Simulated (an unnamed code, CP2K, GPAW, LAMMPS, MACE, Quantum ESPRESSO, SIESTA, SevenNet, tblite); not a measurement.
**How far do other methods lie from plane waves? Amorphous 30In2O3-70HfO2 (mol %) (83 atoms)**

One geometry of amorphous 30In2O3-70HfO2 (mol %) (83 atoms) is solved by several programs and methods. How far do their forces lie from a plane-wave PBE run?

Results are calculated, not measured.

## Step 1: The structure

The cell holds 83 atoms (14 In, 16 Hf and 53 O), with edges of 10.46, 10.46 and 10.46 Å. Recipe: 83 atoms (14 Sc, 16 Zr, 53 O) placed at random at 4.52 g/cm³, melted at 5000 K for 10 ps at fixed volume with the Morse and Coulomb pair potential with partial charges (Pedone, Malavasi, Menziani, Cormack and Segre, J. Phys. Chem. B 110, 11780 (2006)). Quenched from 5000 K to 300 K at 200 K/ps and fixed volume, held 10 ps at zero pressure, then minimised at fixed cell. Then Sc was replaced by In, Zr was replaced by Hf and the cell scaled by 1.022 (the potential has no terms for the new elements, so the cell is a start for a DFT relaxation). The density is 7.71 g/cm³.

## Step 2: The reference input

Quantum ESPRESSO 7.5: Kohn-Sham DFT, PBE, SSSP efficiency 1.3.0 pseudopotentials, plane waves. Its input, pw.in:

```
&control
  calculation = 'scf'
  pseudo_dir = './pseudo'
  outdir = './tmp'
  disk_io = 'none'
  tprnfor = .true.
  tstress = .true.
/
&system
  ibrav = 0
  nat = 83
  ntyp = 3
  ecutwfc = 60
  ecutrho = 480
  nosym = .true.
  occupations = 'smearing'
  smearing = 'fd'
  degauss = 0.003675
/
&electrons
  conv_thr = 4.1e-07
  electron_maxstep = 100
  mixing_beta = 0.4
  mixing_mode = 'plain'
  diagonalization = 'david'
/
ATOMIC_SPECIES
In 114.818 In.upf
Hf 178.490 Hf.upf
O 15.999 O.upf
CELL_PARAMETERS angstrom
10.46053 0.00000 0.00000
0.00000 10.46053 0.00000
0.00000 0.00000 10.46053
ATOMIC_POSITIONS crystal
In 0.52211 0.56541 0.01690
In 0.95174 0.46223 0.46093
In 0.86178 0.01657 0.38926
In 0.84425 0.71622 0.40944
[... 77 atom lines left out ...]
O 0.76201 0.97754 0.22132
O 0.49441 0.74954 0.12509
K_POINTS gamma
```

```console
$ OMP_NUM_THREADS=1 mpirun -np 4 pw.x -in pw.in > output.txt
```

Elapsed: 4.1 min, on 4 MPI ranks of Arm Neoverse V1, shared host; peak memory 3.9 GiB.

It converged with an r.m.s. force component of 0.56 eV/Å and a pressure of -7.7 GPa.

Its highest filled and lowest empty levels lie 1.57 eV apart on its k-points.

## Step 3: What was run beside it

- CP2K 2026.2: Gaussian basis with GTH pseudopotentials and a plane-wave density; labels give functional, basis (MOLOPT sets; SR short-range, UZH the newer set with its own potentials), grid cutoff/relative cutoff and solver (OT: orbital transformation; TRS4, TC2, SIGN: linear-scaling purification with its sparsity filter), or its built-in tight binding.
- GPAW 26.7.0: PAW with atomic orbitals (LCAO), plane waves or a real-space grid of spacing h.
- MACE: machine-learned potential, published weights.
- SIESTA 5.4.2: numerical atomic orbitals, whose automatically made sets are far from complete, with PseudoDojo norm-conserving potentials that we converted to its format (checked against plane waves on the same files for H, C, O, Si, Ge and Ca alone); labels give functional, basis size, energy shift and mesh cutoff.
- SevenNet: machine-learned potential, published weights.
- tblite 0.8.0: extended tight binding, driven from Python.

All use the same cell and atoms, and the electronic-structure runs the same k-mesh.

## Step 4: Side by side

Differences are against the reference: forces as r.m.s. over components, share as that over the reference's r.m.s. force, slope as the fitted ratio of a run's forces to the reference's.

```
                                                 run  Δ force, r.m.s. (meV/Å)  share (%)   slope  Δ pressure (GPa)  Δ gap (eV)  cores  CPU time  memory (GiB)
                                           reference                        -          -       -                 -           -      4    16 min           3.9
                              CP2K GFN1-xTB, OT DIIS                     1284        228  -0.054              -204           -      -         -             -
              CP2K PBE, DZVP-UZH, 600/50 Ry, OT DIIS                      126       22.3   1.182            -0.270     -0.0272      -         -             -
CP2K PBE, SZV-MOLOPT-SR, 600/50 Ry, OT DIIS (coarse)                      385       68.3   1.531              3.24      -0.450      -         -             -
                        GPAW PBE, LCAO dzp, h 0.18 Å                      100       17.8   0.925                 -     -0.0679      -         -             -
               GPAW PBE, LCAO dzp, h 0.25 Å (coarse)                     1059        188   0.978                 -     -0.0812      -         -             -
           GPAW PBE, LCAO sz(dzp), h 0.18 Å (coarse)                      181       32.0   0.916                 -      -0.237      -         -             -
          GPAW PBE, LCAO szp(dzp), h 0.18 Å (coarse)                      152       27.0   0.878                 -      -0.140      -         -             -
                       GPAW RPBE, LCAO dzp, h 0.18 Å                      137       24.4   0.903                 -      0.0171      -         -             -
                        MACE MP-0b3 medium potential                     83.9       14.9   0.957             0.131           -      -         -             -
                         MACE MPA-0 medium potential                     83.5       14.8   0.997            0.0647           -      -         -             -
 SIESTA PBE, DZ, shift 0.01 Ry, mesh 500 Ry (coarse)                      141       25.1   1.048             -2.39      -0.103      -         -             -
         SIESTA PBE, DZP, shift 0.01 Ry, mesh 500 Ry                     85.1       15.1   0.991              1.26     -0.0685      -         -             -
 SIESTA PBE, SZ, shift 0.01 Ry, mesh 500 Ry (coarse)                      274       48.6   1.296             -4.40      -0.424      -         -             -
 SIESTA PBE, SZ, shift 0.02 Ry, mesh 500 Ry (coarse)                      324       57.4   1.371             -15.2      -0.484      -         -             -
SIESTA PBE, SZP, shift 0.01 Ry, mesh 500 Ry (coarse)                      126       22.4   1.016              2.60     -0.0691      -         -             -
                                SevenNet 0 potential                     93.0       16.5   0.992            -0.309           -      -         -             -
                                    tblite IPEA1-xTB                      468       82.9   0.621             -7.98           -      -         -             -
```

Rows marked coarse were listed beforehand as settings not expected to be converged; some can still land near the reference.

Left out of this page: tblite GFN1-xTB (killed or ended with an error).

Runs without a result: CP2K PBE, DZVP-MOLOPT-SR, 600/50 Ry, TRS4 filter 1e-03, SCF 1e-04 (not converged).

CPU time is summed over cores on shared hosts, so it is rough.

## Step 5: What came out

Forces lie from 15 % (MACE MPA-0 medium potential) to 228 % (CP2K GFN1-xTB, OT DIIS) of the reference's r.m.s. force of 0.56 eV/Å away from it. The PBE runs in local orbitals, coarse settings apart, differ by 15 % (SIESTA PBE, DZP, shift 0.01 Ry, mesh 500 Ry) to 22 % (CP2K PBE, DZVP-UZH, 600/50 Ry, OT DIIS); basis, grid and potentials can all enter. Tight binding differs by 83 % (tblite IPEA1-xTB) to 228 % (CP2K GFN1-xTB, OT DIIS); it is another model, with fitted parameters of its own, and the xTB methods hold dispersion. Machine-learned potentials differ by 15 % (MACE MPA-0 medium potential) to 16 % (SevenNet 0 potential); they were trained on other programs' data.

Rows with another functional or a dispersion term differ by 24 % (GPAW RPBE, LCAO dzp, h 0.18 Å), which mixes the change of model with differences of basis and potentials. IPEA1-xTB was fitted to ionisation energies and electron affinities, not to forces or charges. Runs with settings chosen to be coarse differ by 22 % (SIESTA PBE, SZP, shift 0.01 Ry, mesh 500 Ry) to 188 % (GPAW PBE, LCAO dzp, h 0.25 Å), their programs' other errors included. CP2K PBE, SZV-MOLOPT-SR, 600/50 Ry, OT DIIS stiffens the forces by a factor of 1.53 while following their directions (correlation 0.963). From GPAW PBE, LCAO dzp, h 0.25 Å to the finer GPAW PBE, LCAO dzp, h 0.18 Å the share falls from 188 to 18 %. Pressures at PBE, coarse settings apart, lie -0.27 to +1.26 GPa from the reference's. Gaps at PBE, coarse settings apart, lie -0.07 to -0.03 eV from the reference's. A pressure off by over 25 GPa (CP2K GFN1-xTB, OT DIIS) is no usable stress for this cell.

**Limits.** Periodic xTB results under one method name differ between programs and library versions. The reference's pressure holds the uncorrected Pulay stress of its 60 Ry basis, so small pressure differences may be the reference's own error. Machine-learned potentials mimic data converged in k, so the reference's own k-point error enters their differences. The quench rate of 200 K/ps is many orders above laboratory rates, so the cell is likely richer in defects and strain than a real sample. The network of bonds at the start is that of the classical potential that made the cell, and needn't be the one that DFT or experiment would give. The reference's stress is far from hydrostatic: its diagonal is -9.7, -7.0, -6.3 GPa, compression counted positive. The electronic-structure runs sample only Γ, in a cell whose shortest periodic width is 10 Å. Spin–orbit coupling is left out, which matters for the levels of the heavy elements. The reference's pressure of -7.7 GPa reflects the volume that the recipe set, positions that aren't this level's minimum and the basis. Where levels are smeared, the DFT runs use Fermi–Dirac occupations at 580 K (0.05 eV), and energies are free energies. The reference's cutoffs and mesh weren't converged further here.

[Logs are printed without paths, hosts, clocks, repeated set-up lines and the standing remarks that a program may print on its own settings, such as how far it seeks lower states.]

[Hosts, paths, dates, database ids (printed as entryN), source tags and the programs' standing remarks are cut or masked in the printed files.]

[Cells were taken only where this reference lay near another plane-wave run.]
